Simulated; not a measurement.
# SnO2 (P4_2/mnm): C_Sn, q = 0

How does the lattice of SnO2 (P4_2/mnm) respond to C_Sn at charge 0, and which states lie at the filling edge? The model is a cell of 72 host atoms with 1 Sn taken out and 1 C put in.

Program: an electronic-structure code. Level of theory: plane-wave PAW DFT, r2SCAN; relaxation and single points of a defect supercell. Results are calculated unless marked as measured.

## (1) The starting structure

The cell holds 72 atoms: 23 Sn, 48 O and 1 C. Cell: a = 9.516 Å, b = 9.516 Å, c = 9.602 Å, α = 90.0°, β = 90.0°, γ = 90.0°. It derives from SnO2 (space group P4_2/mnm). Nearest the centre at fractional (0.500, 0.500, 0.667): C68 at 0.00 Å, O71 at 2.06 Å, O18 at 2.06 Å, O28 at 2.07 Å, O45 at 2.07 Å, O34 at 2.07 Å, O51 at 2.07 Å, Sn62 at 3.20 Å.

The host's dielectric constants go in as inputs: (4.60, 4.60, 4.91) for the electrons alone, (13.48, 13.48, 10.42) with the ions, from a response run on this crystal (DFPT, PBEsol) at that run's own cell.

The cell's shortest repeat is 9.5 Å.

## (2) Relaxation, r2SCAN

Random displacements of about 0.05 Å break the site symmetry at the start, so that the relaxation can reach a distorted minimum if there is one. Forces are taken at one point at (¼, ¼, ¼).

Input file q0.relax/input.yaml:

```yaml
crystal:
  lattice:
    - [9.51550307, 0.0, 0.0]
    - [0.0, 9.51550307, 0.0]
    - [0.0, 0.0, 9.60204439]
  atoms:
    - { symbol: Sn, position: [0.25, 0.25, 0.16666667] }
    - { symbol: Sn, position: [0.0, 0.0, 0.0] }
    - { symbol: O, position: [0.09702862, 0.40297138, 0.16666667] }
    - { symbol: O, position: [0.40297138, 0.09702862, 0.16666667] }
    - { symbol: O, position: [0.15297138, 0.15297138, 0.0] }
    - { symbol: O, position: [0.34702862, 0.34702862, 0.0] }
    - { symbol: Sn, position: [0.25, 0.25, 0.5] }
    - { symbol: Sn, position: [0.0, 0.0, 0.33333333] }
    - { symbol: O, position: [0.09702862, 0.40297138, 0.5] }
    - { symbol: O, position: [0.40297138, 0.09702862, 0.5] }
    - { symbol: O, position: [0.15297138, 0.15297138, 0.33333333] }
    - { symbol: O, position: [0.34702862, 0.34702862, 0.33333333] }
    - { symbol: Sn, position: [0.25, 0.25, 0.83333333] }
    - { symbol: Sn, position: [0.0, 0.0, 0.66666667] }
    - { symbol: O, position: [0.09702862, 0.40297138, 0.83333333] }
    - { symbol: O, position: [0.40297138, 0.09702862, 0.83333333] }
    - { symbol: O, position: [0.15297138, 0.15297138, 0.66666667] }
    - { symbol: O, position: [0.34702862, 0.34702862, 0.66666667] }
    - { symbol: Sn, position: [0.25, 0.75, 0.16666667] }
    - { symbol: Sn, position: [0.0, 0.5, 0.0] }
    - { symbol: O, position: [0.09702862, 0.90297138, 0.16666667] }
    - { symbol: O, position: [0.40297138, 0.59702862, 0.16666667] }
    - { symbol: O, position: [0.15297138, 0.65297138, 0.0] }
    - { symbol: O, position: [0.34702862, 0.84702862, 0.0] }
    - { symbol: Sn, position: [0.25, 0.75, 0.5] }
    - { symbol: Sn, position: [0.0, 0.5, 0.33333333] }
    - { symbol: O, position: [0.09702862, 0.90297138, 0.5] }
    - { symbol: O, position: [0.40297138, 0.59702862, 0.5] }
    - { symbol: O, position: [0.15297138, 0.65297138, 0.33333333] }
    - { symbol: O, position: [0.34702862, 0.84702862, 0.33333333] }
    - { symbol: Sn, position: [0.25, 0.75, 0.83333333] }
    - { symbol: Sn, position: [0.0, 0.5, 0.66666667] }
    - { symbol: O, position: [0.09702862, 0.90297138, 0.83333333] }
    - { symbol: O, position: [0.40297138, 0.59702862, 0.83333333] }
    - { symbol: O, position: [0.15297138, 0.65297138, 0.66666667] }
    - { symbol: O, position: [0.34702862, 0.84702862, 0.66666667] }
    - { symbol: Sn, position: [0.75, 0.25, 0.16666667] }
    - { symbol: Sn, position: [0.5, 0.0, 0.0] }
    - { symbol: O, position: [0.59702862, 0.40297138, 0.16666667] }
    - { symbol: O, position: [0.90297138, 0.09702862, 0.16666667] }
    - { symbol: O, position: [0.65297138, 0.15297138, 0.0] }
    - { symbol: O, position: [0.84702862, 0.34702862, 0.0] }
    - { symbol: Sn, position: [0.75, 0.25, 0.5] }
    - { symbol: Sn, position: [0.5, 0.0, 0.33333333] }
    - { symbol: O, position: [0.59702862, 0.40297138, 0.5] }
    - { symbol: O, position: [0.90297138, 0.09702862, 0.5] }
    - { symbol: O, position: [0.65297138, 0.15297138, 0.33333333] }
    - { symbol: O, position: [0.84702862, 0.34702862, 0.33333333] }
    - { symbol: Sn, position: [0.75, 0.25, 0.83333333] }
    - { symbol: Sn, position: [0.5, 0.0, 0.66666667] }
    - { symbol: O, position: [0.59702862, 0.40297138, 0.83333333] }
    - { symbol: O, position: [0.90297138, 0.09702862, 0.83333333] }
    - { symbol: O, position: [0.65297138, 0.15297138, 0.66666667] }
    - { symbol: O, position: [0.84702862, 0.34702862, 0.66666667] }
    - { symbol: Sn, position: [0.75, 0.75, 0.16666667] }
    - { symbol: Sn, position: [0.5, 0.5, 0.0] }
    - { symbol: O, position: [0.59702862, 0.90297138, 0.16666667] }
    - { symbol: O, position: [0.90297138, 0.59702862, 0.16666667] }
    - { symbol: O, position: [0.65297138, 0.65297138, 0.0] }
    - { symbol: O, position: [0.84702862, 0.84702862, 0.0] }
    - { symbol: Sn, position: [0.75, 0.75, 0.5] }
    - { symbol: Sn, position: [0.5, 0.5, 0.33333333] }
    - { symbol: O, position: [0.59702862, 0.90297138, 0.5] }
    - { symbol: O, position: [0.90297138, 0.59702862, 0.5] }
    - { symbol: O, position: [0.65297138, 0.65297138, 0.33333333] }
    - { symbol: O, position: [0.84702862, 0.84702862, 0.33333333] }
    - { symbol: Sn, position: [0.75, 0.75, 0.83333333] }
    - { symbol: C, position: [0.5, 0.5, 0.66666667] }
    - { symbol: O, position: [0.59702862, 0.90297138, 0.83333333] }
    - { symbol: O, position: [0.90297138, 0.59702862, 0.83333333] }
    - { symbol: O, position: [0.65297138, 0.65297138, 0.66666667] }
    - { symbol: O, position: [0.84702862, 0.84702862, 0.66666667] }
  host:
    repeats: [2, 2, 3]
    atoms:
      - { symbol: Sn, position: [0.5, 0.5, 0.5] }
      - { symbol: Sn, position: [0.0, 0.0, 0.0] }
      - { symbol: O, position: [0.19405723, 0.80594277, 0.5] }
      - { symbol: O, position: [0.80594277, 0.19405723, 0.5] }
      - { symbol: O, position: [0.30594277, 0.30594277, 0.0] }
      - { symbol: O, position: [0.69405723, 0.69405723, 0.0] }
basis:
  ecutwfc: 500
  xc_grid: 2
hamiltonian:
  xc: r2scan
  pseudopotentials: { kind: paw, paw: { folder: soft_1 } }
kpoints:
  mp_grid: { grid: [1, 1, 1], shift: [0.25, 0.25, 0.25] }
scf:
  occupations: { method: fixed }
  max_iter: 60
output:
  forces: true
  charged_corrections:
    epsilon: [4.6, 4.6, 4.91]
    static_epsilon: [13.48, 13.48, 10.42]
    defect_position: [0.5, 0.5, 0.666667]
relax:
  f_tol: 0.02
  max_steps: 80
  random_displacement: { amplitude: 0.05, seed: 6028 }
checkpoint:
  write: "../q0.relax.run"
  compress: false
  write_wavefunctions: true
  write_every: 100000
```

Command:

```console
dft run input.yaml --threads 4 --pin off --max-ram 15073MiB --backend cpu --events-out ev --progress --plain --runs-dir out
```

Numbers of over 12 decimals in the logs are rounded to 6 here.

Output:

```text
[... repeated set-up lines and file paths are left out, and long positions are rounded to six places ...]
Engine: dft, aarch64-unknown-linux-gnu
Pseudopotentials: kind: paw
Pseudopotential: Sn, paw, valence charge 14, recommended cutoff 500 eV (meta_gga), soft_1/Sn.paw
Pseudopotential: O, paw, valence charge 6, recommended cutoff 500 eV (meta_gga), soft_1/O.paw
Pseudopotential: C, paw, valence charge 4, recommended cutoff 500 eV (meta_gga), soft_1/C.paw
Functional definition: r2SCAN
  parameter k0 = 0.174
  parameter k1 = 0.065
  parameter a1 = 4.9479
  exchange = r2scan_x(k0 = k0, k1 = k1, a1 = a1)
  correlation = r2scan_c
Crystal: 72 atoms, lattice volume = 869.415 Å³
Basis set: ecut = 500 eV, 22119 PW (Γ), exchange–correlation on 144×144×144 points (8 copies of the dense FFT grid, shifted against one another)
Bands: 379, of which v1, the nominal top of the filled ones, is band 307 counted from 1 (306 counted from 0)
Symmetry: 1 space group operations
k-points: 1
Non-local potential: Sn, projectors of the file, l = 0: 2, l = 1: 2, l = 2: 2, l = 3: 1
Non-local potential: O, projectors of the file, l = 0: 2, l = 1: 2, l = 2: 1
Non-local potential: C, projectors of the file, l = 0: 2, l = 1: 2, l = 2: 1
PAW form: soft (Blöchl's): semilocal exchange-correlation on the pseudo side does not see the compensation charge
PAW frozen core: Sn, regenerated for the run's functional (the file was generated under x = pbe(κ = 0.804, μ = 0.219515), c = pbe(β = 0.066725))
PAW frozen core: O, regenerated for the run's functional (the file was generated under x = pbe(κ = 0.804, μ = 0.219515), c = pbe(β = 0.066725))
PAW frozen core: C, regenerated for the run's functional (the file was generated under x = pbe(κ = 0.804, μ = 0.219515), c = pbe(β = 0.066725))
PAW one-centre angular grid: Sn, 590 points (default); XC on 160 Gauss nodes
PAW one-centre angular grid: O, 302 points (default); XC on 160 Gauss nodes
PAW one-centre angular grid: C, 302 points (default); XC on 219 of its mesh's 2255 points in the sphere
Initial density: superposition of atomic densities (chi_scale 0.1, normalization cell, long waves kept (reshape's long-wave potential 0.41 eV rms))
Initial wavefunctions: pseudopotential atomic-orbital guess
Functional: x = r2scan, c = r2scan; τ floored in thin density (d = 2e-4 eV/Å³)
SCF iter   1: F=—  HF=-166435.750958 eV  |F-HF|=—  |Δ(HF+E_count)|=         —  Δρ=8.78e-2  dr2=6.67e1  dr2_τ=6.46e0  ethr=3.10e-3  ⟨swp⟩=4.0  Hψ=1218  notcnv=0  defer=70
preconditioner: auto → Resta (q_TF=auto, 2.575 Å⁻¹)  ε∞=3.3  [insulator: Δε(μ)=1.286 eV  Ē_g=20.786 eV  n_scr=250 (ndim 8)  ℏωp=31.2 eV  f_vac=0.000  ε∞_Penn≈3.3]
SCF iter   2: F=—  HF=-166426.972609 eV  |F-HF|=—  |Δ(HF+E_count)|=    8.78e0  Δρ=4.23e-2  dr2=7.92e0  dr2_τ=1.06e0  ethr=3.10e-3  ⟨swp⟩=3.0  Hψ=611  notcnv=0  defer=70
SCF iter   3: F=—  HF=-166428.241275 eV  |F-HF|=—  |Δ(HF+E_count)|=    1.27e0  Δρ=1.79e-2  dr2=1.96e0  dr2_τ=1.47e-1  ethr=1.29e-3  ⟨swp⟩=2.0  Hψ=557  notcnv=0  defer=69
SCF iter   4: F=—  HF=-166428.566567 eV  |F-HF|=—  |Δ(HF+E_count)|=   3.25e-1  Δρ=1.20e-2  dr2=1.25e0  dr2_τ=1.16e-1  ethr=3.19e-4  ⟨swp⟩=3.0  Hψ=496  notcnv=0  defer=70
SCF iter   5: F=—  HF=-166428.422787 eV  |F-HF|=—  |Δ(HF+E_count)|=   1.44e-1  Δρ=3.59e-3  dr2=9.60e-2  dr2_τ=1.08e-2  ethr=2.03e-4  ⟨swp⟩=3.0  Hψ=487  notcnv=0  defer=70
SCF iter   6: F=—  HF=-166428.425010 eV  |F-HF|=—  |Δ(HF+E_count)|=   2.22e-3  Δρ=1.48e-3  dr2=1.52e-2  dr2_τ=1.96e-3  ethr=1.56e-5  ⟨swp⟩=2.0  Hψ=560  notcnv=0  defer=70
SCF iter   7: F=—  HF=-166428.426293 eV  |F-HF|=—  |Δ(HF+E_count)|=   1.28e-3  Δρ=5.20e-4  dr2=1.50e-3  dr2_τ=2.11e-4  ethr=2.47e-6  ⟨swp⟩=2.0  Hψ=465  notcnv=0  defer=70
SCF iter   8: F=—  HF=-166428.428087 eV  |F-HF|=—  |Δ(HF+E_count)|=   1.79e-3  Δρ=2.54e-4  dr2=4.69e-4  dr2_τ=5.61e-5  ethr=2.44e-7  ⟨swp⟩=2.0  Hψ=487  notcnv=0  defer=69
SCF iter   9: F=—  HF=-166428.428117 eV  |F-HF|=—  |Δ(HF+E_count)|=   2.94e-5  Δρ=9.31e-5  dr2=6.20e-5  dr2_τ=7.24e-6  ethr=7.65e-8  ⟨swp⟩=2.0  Hψ=467  notcnv=0  defer=67
SCF iter  10: F=—  HF=-166428.428132 eV  |F-HF|=—  |Δ(HF+E_count)|=   1.53e-5  Δρ=6.22e-5  dr2=3.30e-5  dr2_τ=3.44e-6  ethr=1.01e-8  ⟨swp⟩=2.0  Hψ=487  notcnv=0  defer=67
SCF iter  11: F=-166428.428130 eV  HF=-166428.428130 eV  |F-HF|=3.73e-7  |Δ(HF+E_count)|=   1.93e-6  Δρ=1.58e-5  dr2=1.45e-6  dr2_τ=1.92e-7  ethr=1.63e-9  ⟨swp⟩=2.0  Hψ=1131  notcnv=0
SCF 1 converged in 11 iterations: F = -166428.428130 eV  dr2 = 1.45e-6
  greatest PAW one-centre occupation: 0.996 electrons in one spin orbital (limit 2), on the Sn atom at site 19 (counted from 0), in its partial waves of l = 2
relax step   1: F+E_penalty+E_count = -166428.42813021 eV  Δ(F+E_penalty+E_count) = +0.000e0 eV  max|allowed force component| = 2.201e0 eV/Å  Δτ_max = 0.0000 Å  (11 SCF iters, dr2 threshold 1.00e-5 eV, accepted)
[... the SCF cycles and remarks between the steps are left out from here to the last step ...]
relax step   2: F+E_penalty+E_count = -166431.10790706 eV  Δ(F+E_penalty+E_count) = -2.680e0 eV  max|allowed force component| = 1.478e0 eV/Å  Δτ_max = 0.1908 Å  (7 SCF iters, dr2 threshold 1.00e-4 eV, accepted)
relax step   3: F+E_penalty+E_count = -166432.10228616 eV  Δ(F+E_penalty+E_count) = -9.944e-1 eV  max|allowed force component| = 2.022e0 eV/Å  Δτ_max = 0.1843 Å  (7 SCF iters, dr2 threshold 1.00e-4 eV, accepted)
relax step   4: F+E_penalty+E_count = -166432.80015449 eV  Δ(F+E_penalty+E_count) = -6.979e-1 eV  max|allowed force component| = 1.663e0 eV/Å  Δτ_max = 0.1975 Å  (7 SCF iters, dr2 threshold 1.00e-4 eV, accepted)
relax step   5: F+E_penalty+E_count = -166433.76469584 eV  Δ(F+E_penalty+E_count) = -9.645e-1 eV  max|allowed force component| = 4.139e0 eV/Å  Δτ_max = 0.1951 Å  (7 SCF iters, dr2 threshold 1.00e-4 eV, accepted)
relax step   6: F+E_penalty+E_count = -166435.06735631 eV  Δ(F+E_penalty+E_count) = -1.303e0 eV  max|allowed force component| = 2.611e0 eV/Å  Δτ_max = 0.1951 Å  (7 SCF iters, dr2 threshold 1.00e-4 eV, accepted)
relax step   7: F+E_penalty+E_count = -166436.21677148 eV  Δ(F+E_penalty+E_count) = -1.149e0 eV  max|allowed force component| = 2.224e0 eV/Å  Δτ_max = 0.1957 Å  (6 SCF iters, dr2 threshold 1.00e-4 eV, accepted)
relax step   8: F+E_penalty+E_count = -166436.87067281 eV  Δ(F+E_penalty+E_count) = -6.539e-1 eV  max|allowed force component| = 1.321e0 eV/Å  Δτ_max = 0.2000 Å  (6 SCF iters, dr2 threshold 1.00e-4 eV, accepted)
relax step   9: F+E_penalty+E_count = -166436.33077606 eV  Δ(F+E_penalty+E_count) = +5.399e-1 eV  max|allowed force component| = 4.107e0 eV/Å  Δτ_max = 0.1918 Å  (7 SCF iters, dr2 threshold 1.00e-4 eV, rejected (line search))
relax step  10: F+E_penalty+E_count = -166437.21525758 eV  Δ(F+E_penalty+E_count) = -3.446e-1 eV  max|allowed force component| = 8.622e-1 eV/Å  Δτ_max = 0.0959 Å  (10 SCF iters, accepted)
relax step  11: F+E_penalty+E_count = -166437.29247695 eV  Δ(F+E_penalty+E_count) = -7.722e-2 eV  max|allowed force component| = 3.129e-1 eV/Å  Δτ_max = 0.1000 Å  (6 SCF iters, dr2 threshold 1.00e-4 eV, accepted)
relax step  12: F+E_penalty+E_count = -166437.30887276 eV  Δ(F+E_penalty+E_count) = -1.640e-2 eV  max|allowed force component| = 5.308e-2 eV/Å  Δτ_max = 0.0424 Å  (6 SCF iters, dr2 threshold 1.29e-5 eV, accepted)
relax step  13: F+E_penalty+E_count = -166437.31025809 eV  Δ(F+E_penalty+E_count) = -1.385e-3 eV  max|allowed force component| = 2.399e-2 eV/Å  Δτ_max = 0.0073 Å  (7 SCF iters, accepted)
SCF iter   1: F=—  HF=-166437.309161 eV  |F-HF|=—  |Δ(HF+E_count)|=         —  Δρ=1.18e-4  dr2=6.18e-5  dr2_τ=5.39e-4  ethr=1.10e-7  ⟨swp⟩=5.0  Hψ=844  notcnv=0  defer=70
SCF iter   2: F=—  HF=-166437.310325 eV  |F-HF|=—  |Δ(HF+E_count)|=   1.16e-3  Δρ=5.75e-5  dr2=1.36e-5  dr2_τ=1.19e-6  ethr=1.01e-8  ⟨swp⟩=2.0  Hψ=717  notcnv=0  defer=68
SCF iter   3: F=—  HF=-166437.310327 eV  |F-HF|=—  |Δ(HF+E_count)|=   2.18e-6  Δρ=1.99e-5  dr2=2.41e-6  dr2_τ=3.20e-7  ethr=2.22e-9  ⟨swp⟩=2.0  Hψ=618  notcnv=0  defer=68
SCF iter   4: F=—  HF=-166437.310328 eV  |F-HF|=—  |Δ(HF+E_count)|=   5.01e-7  Δρ=8.38e-6  dr2=4.67e-7  dr2_τ=6.19e-8  ethr=3.93e-10  ⟨swp⟩=2.0  Hψ=618  notcnv=0  defer=68
SCF iter   5: F=-166437.310328 eV  HF=-166437.310328 eV  |F-HF|=7.33e-9  |Δ(HF+E_count)|=   1.64e-8  Δρ=2.30e-6  dr2=4.12e-8  dr2_τ=4.80e-9  ethr=1.63e-11  ⟨swp⟩=5.0  Hψ=1299  notcnv=0
SCF 14 converged in 5 iterations: F = -166437.310328 eV  dr2 = 4.12e-8
relax step  14: F+E_penalty+E_count = -166437.31032779 eV  Δ(F+E_penalty+E_count) = -6.970e-5 eV  max|allowed force component| = 1.009e-2 eV/Å  Δτ_max = 0.0015 Å  (5 SCF iters, accepted)
NSCF: frozen V_eff on 1 k-points
the band table was solved once a step of the walk had ended and its energy, with any forces and stress, was formed, with the checks that follow a solve (1675 applications of the Hamiltonian). They found nothing against the state; [...]
iter 1 solved again at ethr=6.73e-12 eV; its pass at ethr=3.10e-3 eV (dr2=4.13e-8 eV) is discarded
SCF iter   1: F=—  HF=-166437.310328 eV  |F-HF|=—  |Δ(HF+E_count)|=         —  Δρ=2.30e-6  dr2=4.12e-8  dr2_τ=4.80e-9  ethr=6.73e-12  ⟨swp⟩=1.0  Hψ=1052  notcnv=0
SCF iter   2: F=-166437.310328 eV  HF=-166437.310328 eV  |F-HF|=3.67e-9  |Δ(HF+E_count)|=   2.33e-9  Δρ=1.11e-6  dr2=1.07e-8  dr2_τ=1.03e-9  ethr=6.71e-12  ⟨swp⟩=4.0  Hψ=1098  notcnv=0
SCF 15 converged in 2 iterations: F = -166437.310328 eV  dr2 = 1.07e-8
NSCF: frozen V_eff on 1 k-points
the band table was solved once a step of the walk had ended and its energy, with any forces and stress, was formed, with the checks that follow a solve (1209 applications of the Hamiltonian). They found nothing against the state; [...]
SCF converged after 2 iterations
Free energy (F): -166437.310328 eV
Harris-Foulkes:  -166437.310328 eV  (|F-HF|=3.67e-9)
Internal energy: -166437.310328 eV  (E = F + TS)
E sigma→0 (E₀):  -166437.310328 eV
Fermi energy:    9.121373 eV
--- Per-component energies (eV) ---
  E_band       = -2079.058366
  E_kinetic    = 12168.270259
  E_local      = -38518.257211  (includes V_loc(G=0)·N_el)
  E_nonlocal   = 5853.397349
  E_hartree    = 17442.459860
  E_xc         = -6082.721450
  E_vxc        = -6887.051531  (∫ρ·V_xc dr)
  E_paw        = -109221.418265  (= ΣΔE_a)
  E_vpaw       = -10013.461295  (= ΣTr[D̂ρ^β])
  E_aug_tail   = 0.015001  (compensation charges beyond the density's cutoff)
  E_vtau       = 433.109853  (kinetic-family band-sum trace: ∫τ·v_τ [+ j·A + Jᵃ·Aᵃ] dr)
  E_ewald      = -48094.410310
  E_core_change = 15.354440  (= ΣΔE_core)
  E_smearing   = -0.000000  (= −TS)
  E_closure    = 0.000000  (closes the sum)
  Σ components = -166437.310328   (vs F -166437.310328, Δ=0.00e0)
--- Forces (eV/Å), atoms counted from 1 ---
  atom   1  Sn     0.00104092     0.00052899     0.00155967
  atom   2  Sn    -0.00173599    -0.00175449     0.00100047
  [... 15 atoms left out ...]
  atom  18  O      0.00169281     0.00152812    -0.00154152
  [... 9 atoms left out ...]
  atom  28  O     -0.00035227     0.00109348    -0.00019697
  [... 5 atoms left out ...]
  atom  34  O      0.00453654    -0.00337250     0.00241357
  [... 10 atoms left out ...]
  atom  45  O      0.00096873    -0.00007591     0.00055919
  [... 5 atoms left out ...]
  atom  51  O     -0.00155369     0.00089739     0.00378702
  [... 1 atom left out ...]
  atom  53  O      0.00021721     0.00116609    -0.00077558
  [... 2 atoms left out ...]
  atom  56  Sn    -0.00267204    -0.00100665    -0.00122970
  [... 5 atoms left out ...]
  atom  62  Sn    -0.00139914    -0.00097836    -0.00149091
  [... 5 atoms left out ...]
  atom  68  C     -0.00370022    -0.00111210    -0.01010199
  [... 2 atoms left out ...]
  atom  71  O      0.00101168     0.00164248     0.00225494
  [... 1 atom left out ...]
  max |Σ_I F_I| component: 2.45e-3 eV/Å
--- Band table (eV) ---
  k-point 0: bands = ["-15.5738", "-13.3433", "-13.2934", "-13.2176", [... 371 left out ...] "20.5078", "20.5400", "20.6448", "20.6471"]
--- Relaxed structure (14 steps of the walk, 13 accepted, 0 SCFs on fresh bases) ---
  F+E_penalty+E_count = -166437.31032779 eV   max|allowed force component| = 1.009e-2 eV/Å
  atoms:
    - { symbol: Sn, position: [0.249698, 0.250026, 0.166305] }
    - { symbol: Sn, position: [0.002808, 0.003094, -0.001660] }
    [... 15 atoms left out ...]
    - { symbol: O, position: [0.342639, 0.342974, 0.667664] }
    [... 9 atoms left out ...]
    - { symbol: O, position: [0.399780, 0.606795, 0.496370] }
    [... 5 atoms left out ...]
    - { symbol: O, position: [0.434757, 0.596456, 0.822155] }
    [... 10 atoms left out ...]
    - { symbol: O, position: [0.606494, 0.400115, 0.496359] }
    [... 5 atoms left out ...]
    - { symbol: O, position: [0.596100, 0.435127, 0.822132] }
    [... 1 atom left out ...]
    - { symbol: O, position: [0.653723, 0.152186, 0.667882] }
    [... 2 atoms left out ...]
    - { symbol: Sn, position: [0.496990, 0.497283, 0.019905] }
    [... 5 atoms left out ...]
    - { symbol: Sn, position: [0.498582, 0.498902, 0.354567] }
    [... 5 atoms left out ...]
    - { symbol: C, position: [0.551503, 0.551865, 0.765660] }
    [... 2 atoms left out ...]
    - { symbol: O, position: [0.629719, 0.630086, 0.691322] }
    [... 1 atom left out ...]
```

It took 8.3 min on 4 threads of Arm Neoverse V1, shared host; peak memory 2.7 GiB; 32 min of CPU time.

The steps of the relaxation:

```csv
step,energy less that of the first step (eV),largest force component (eV/Å)
1,0.0000,2.2012
2,-2.6798,1.4778
3,-3.6742,2.0223
4,-4.3720,1.6628
5,-5.3366,4.1392
6,-6.6392,2.6110
7,-7.7886,2.2237
8,-8.4425,1.3214
9,-7.9026,4.1066
10,-8.7871,0.8622
11,-8.8643,0.3129
12,-8.8807,0.0531
13,-8.8821,0.0240
14,-8.8822,0.0101
```

Relaxation step 9 was tried and not accepted.

The atoms that moved most (Å, from the sites as typed, ahead of the random displacement, the mean shift of all atoms taken out):

```csv
atom,dx,dy,dz,length
C68,0.487,0.487,0.951,1.174
O71,-0.225,-0.224,0.237,0.396
O51,-0.012,0.300,-0.107,0.318
O34,0.299,-0.012,-0.107,0.318
Sn62,-0.017,-0.017,0.205,0.206
Sn56,-0.032,-0.032,0.192,0.197
O41,-0.062,0.085,-0.074,0.129
O23,0.085,-0.062,-0.074,0.129
```

The largest force component ends at 0.0101 eV/Å, within the tolerance of 0.02 eV/Å. The energy fell by 8.88 eV, counted from the randomly displaced start.

Neighbours of C68 at the end:

```csv
atom,distance (Å)
O71,1.272
O51,1.307
O34,1.307
Sn56,2.549
O59,2.636
Sn67,2.835
O18,2.964
O28,3.007
O45,3.008
```

Among the atoms that came to bonding distance: O34–C68 1.31 Å (from 2.07); O51–C68 1.31 Å (from 2.07); O71–C68 1.27 Å (from 2.06).

(Continued in part 2 of 2.)

[Logs are printed without paths, hosts, clocks, repeated set-up lines and the standing remarks that a program may print on its own settings, such as how far it seeks lower states.]

[Hosts, paths, dates, database ids (printed as entryN), source tags and the programs' standing remarks are cut or masked in the printed files.]

[A defect's name tells the site on which it was built; relaxed atoms can leave that site.]

[For some hosts the program warned that the k-mesh of the response run may be too coarse for force constants and the static dielectric constant; such warnings are not shown here.]
